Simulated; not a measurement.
# TiSe2: convergence and level of theory in optics, part 2 of 2

Settings are changed, step by step, from a base run on TiSe2.

DFT, PBE, plane-wave PAW, default files, scalar-relativistic, independent-particle optical response without local fields.

So far. Step 4 (Functional LDA): The strongest peak goes from 1.17 to 1.12 eV, at about the same cost.

## Step 7: Open boundary along the normal

Images of the sheet along the normal can still act on each other, so their distance or their coupling is changed.

input.yaml reads:

```yaml
crystal:
  lattice:
    - [3.5391385482, 0.0, 0.0]
    - [-1.7695692741, 3.0649838902, 0.0]
    - [0.0, 0.0, 18.1]
  atoms:
    - { symbol: Se, position: [0.0, 0.0, 0.5855362631] }
    - { symbol: Se, position: [0.6666666667, 0.3333333333, 0.4144637369] }
    - { symbol: Ti, position: [0.3333333333, 0.6666666667, 0.5] }
  periodic: [true, true, false]
kpoints:
  mp_grid: { grid: [11, 11, 1] }
scf:
  occupations: { method: fermi_dirac, width: 0.1 }
hamiltonian:
  xc: pbe
  pseudopotentials: { kind: paw }
output:
  optics:
    e_range: [0, 15]
    de: 0.05
    sigma: 0.1
    drude_damping: 0.03
    nscf_kmesh: { grid: [21, 21, 1] }
    bands: { spectra_wanted_up_to: 15 }
```

The run is started by

```console
$ dft run input.yaml --threads 4 --pin off --max-ram 8192MiB --backend cpu --events-out ev --progress --plain --runs-dir out
```

Numbers of over 12 decimals in the logs are rounded to 6 here.

The program printed:

```text
[...]
Crystal: 3 atoms, lattice volume = 325.344 Å³
Basis set: ecut = 420 eV, 6299 PW (Γ)
Bands: 27, of which v1, the nominal top of the filled ones, is band 22 counted from 1 (21 counted from 0)
[...]
k-points: 16 of 121
[...]
SCF 1 converged in 10 iterations: F = -13441.202714 eV  dr2 = 3.00e-13
[...]
SCF converged after 10 iterations
Free energy (F): -13441.202714 eV
[...]
Fermi energy:    -5.390536 eV
[...]
(head of the table of spectra)
# intraband_term = drude
# n_periodic_directions = 2
[...]
# eps1_interband_at_0_completed(xx yy zz) = 13.548068 13.548068 2.712535
# k_sum = mesh_cells
# eps2_relative_error = 0.0034
# drude_weight_relative_error = 0.0110
# eps1_interband_at_0_relative_error = 0.0044
# f_sum_interband_n_eff(xx yy zz) = 19.383327 19.383327 19.790622
# f_sum_interband_n_eff_momentum_only(xx yy zz) = 17.020834 17.020834 17.412172
# fermi_ev = -5.374187
# fermi_mp_grid = 21 21 1
# fermi_mp_shift = 0 0 0
# occupation_method = fermi_dirac
# smearing_width_ev = 1e-1
# drude_damping_ev = 3e-2
[...]
# drude_plasma_energy_ev(xx yy zz) = 1.288568 1.288568 0.000000
# f_sum_intraband_n_eff(xx yy zz) = 0.391781 0.391781 0.000000
# f_sum_n_eff(xx yy zz) = 19.775108 19.775108 19.790622 of n_electrons = 44.000000
```

Wall time 74 s (4 threads of AMD EPYC 9R45, shared host); peak memory 2.4 GiB.

This step gave:

| Item | Value |
| --- | --- |
| strongest absorbance peak | 1.172 eV |
| bands summed | 92 |
| spectra valid up to | 22.68 eV |
| program's estimate of the k-sum error in Im epsilon | 0.34 % |
| electrons in the f-sum | 19.78 |

The absorbance of the free sheet has structure finer than the step of the table below, so its rows give means over 0.5 eV, whole bins alone (the curve runs from 0.3 to 15 eV). Peaks (eV: height): base run 1.15: 18.2, 3.60: 17.6, 4.70: 13.3, 5.30: 10.1, 7.45: 8.49, 9.50: 15.8, 11.85: 10.8; open boundary along the normal 1.15: 18.2, 3.60: 17.6, 4.70: 13.3, 5.30: 10.1, 7.40: 8.47, 9.50: 16.5, 11.85: 10.1.

The runs together. Absorbance of the free sheet against photon energy; means over each step:

```csv
photon energy (eV),base run (%),open boundary along the normal (%)
1.0,10.3,10.3
1.5,7.20,7.19
2.0,3.12,3.12
2.5,5.50,5.50
3.0,6.16,6.16
3.5,14.0,14.0
4.0,12.0,12.0
4.5,12.2,12.2
5.0,9.30,9.31
5.5,6.99,7.00
6.0,4.22,4.18
6.5,2.86,2.83
7.0,4.24,4.37
7.5,7.57,7.54
8.0,8.50,8.38
8.5,9.81,10.0
9.0,12.1,11.7
9.5,14.2,14.7
10.0,13.0,12.8
10.5,10.9,10.6
11.0,9.82,10.1
11.5,8.42,8.58
12.0,10.1,9.46
12.5,6.81,7.45
13.0,6.62,6.72
13.5,6.95,6.30
14.0,6.09,6.50
14.5,5.44,5.41
```

The strongest peak stays at 1.17 eV, at 2.6 times the base run's time.

## Step 8: Settings drawn wide

A setting or two is moved away from the usual value to see whether the spectrum cares.

input.yaml, as its differences from that of step 7:

```diff
@@ -9,7 +9,8 @@
     - { symbol: Ti, position: [0.3333333333, 0.6666666667, 0.5] }
-  periodic: [true, true, false]
 kpoints:
-  mp_grid: { grid: [11, 11, 1] }
+  mp_grid: { grid: [16, 16, 1] }
 scf:
   occupations: { method: fermi_dirac, width: 0.1 }
+  initial_density: { chi_scale: 0.3 }
+  n_extra_bands: 1
 hamiltonian:
```

The program printed:

```text
[...]
Crystal: 3 atoms, lattice volume = 196.338 Å³
Basis set: ecut = 420 eV, 3775 PW (Γ)
Bands: 23, of which v1, the nominal top of the filled ones, is band 22 counted from 1 (21 counted from 0)
[...]
k-points: 30 of 256
[...]
SCF 1 converged in 17 iterations: F = -13441.201475 eV  dr2 = 6.96e-12
[...]
SCF converged after 17 iterations
Free energy (F): -13441.201475 eV
[...]
Fermi energy:    -0.424726 eV
[...]
(head of the table of spectra)
# intraband_term = drude
# n_periodic_directions = 2
[...]
# eps1_interband_at_0_completed(xx yy zz) = 21.772066 21.772066 3.836826
# k_sum = mesh_cells
# eps2_relative_error = 0.0034
# drude_weight_relative_error = 0.0110
# eps1_interband_at_0_relative_error = 0.0044
# f_sum_interband_n_eff(xx yy zz) = 19.326379 19.326379 19.736428
# f_sum_interband_n_eff_momentum_only(xx yy zz) = 16.990351 16.990351 17.382627
# fermi_ev = -0.422755
# fermi_mp_grid = 21 21 1
# fermi_mp_shift = 0 0 0
# occupation_method = fermi_dirac
# smearing_width_ev = 1e-1
# drude_damping_ev = 3e-2
[...]
# drude_plasma_energy_ev(xx yy zz) = 1.657995 1.657995 0.000000
# f_sum_intraband_n_eff(xx yy zz) = 0.391432 0.391432 0.000000
# f_sum_n_eff(xx yy zz) = 19.717811 19.717811 19.736428 of n_electrons = 44.000000
```

Run time: 35 s. Hardware: 4 threads; peak memory 1.7 GiB; 1.7 min of CPU time.

This step gave:

| Quantity | Value |
| --- | --- |
| strongest absorbance peak | 1.173 eV |
| peak absorbance | 18.46 % |
| bands summed | 74 |
| spectra valid up to | 21.97 eV |
| electrons in the f-sum | 19.72 |

The absorbance of the free sheet has structure finer than the step of the table below, so its rows give means over 0.5 eV, whole bins alone (the curve runs from 0.3 to 15 eV). Peaks (eV: height): base run 1.15: 18.2, 3.60: 17.6, 4.70: 13.3, 5.30: 10.1, 7.45: 8.49, 9.50: 15.8, 11.85: 10.8; settings drawn wide 1.15: 18.2, 3.60: 17.7, 4.70: 13.3, 5.30: 10.1, 7.45: 8.50, 9.50: 15.8, 11.85: 10.8.

The runs together. Absorbance of the free sheet against photon energy; means over each step:

```csv
photon energy (eV),base run (%),settings drawn wide (%)
1.0,10.3,10.3
1.5,7.20,7.22
2.0,3.12,3.12
2.5,5.50,5.49
3.0,6.16,6.15
3.5,14.0,14.0
4.0,12.0,12.0
4.5,12.2,12.2
5.0,9.30,9.31
5.5,6.99,7.00
6.0,4.22,4.22
6.5,2.86,2.86
7.0,4.24,4.23
7.5,7.57,7.57
8.0,8.50,8.50
8.5,9.81,9.81
9.0,12.1,12.1
9.5,14.2,14.2
10.0,13.0,13.0
10.5,10.9,11.0
11.0,9.82,9.82
11.5,8.42,8.43
12.0,10.1,10.1
12.5,6.81,6.81
13.0,6.62,6.62
13.5,6.95,6.95
14.0,6.09,6.10
14.5,5.44,5.44
```

The strongest peak stays at 1.17 eV, at about the same cost.

## Step 9: Summary of results

```json
{
  "strongest absorbance peak": "1.17 eV",
  "peak absorbance": "18.5 %"
}
```

In words: In the base run the highest peak of the absorbance, the carriers’ rise at the lowest energies apart, is 18.5 % of normally incident light, at 1.17 eV (E ∥ x, up to 15 eV). The carriers' damping of 0.03 eV is typed, not computed; it shapes the response at the lowest energies. The run has no spin polarisation; magnetic order or correlation, untested here, could change the spectrum. In the base run the cell is 18.1 Å high, and the in-plane polarisability is (ε − 1) times that height over 4π; a run in another cell uses its own height. The Fermi-Dirac width of 0.1 eV acts as an electron temperature of 1200 K in the carriers' term.

[Logs are printed without paths, hosts, clocks, repeated set-up lines and the standing remarks that a program may print on its own settings, such as how far it seeks lower states.]

[Hosts, paths, dates, database ids (printed as entryN), source tags and the programs' standing remarks are cut or masked in the printed files.]
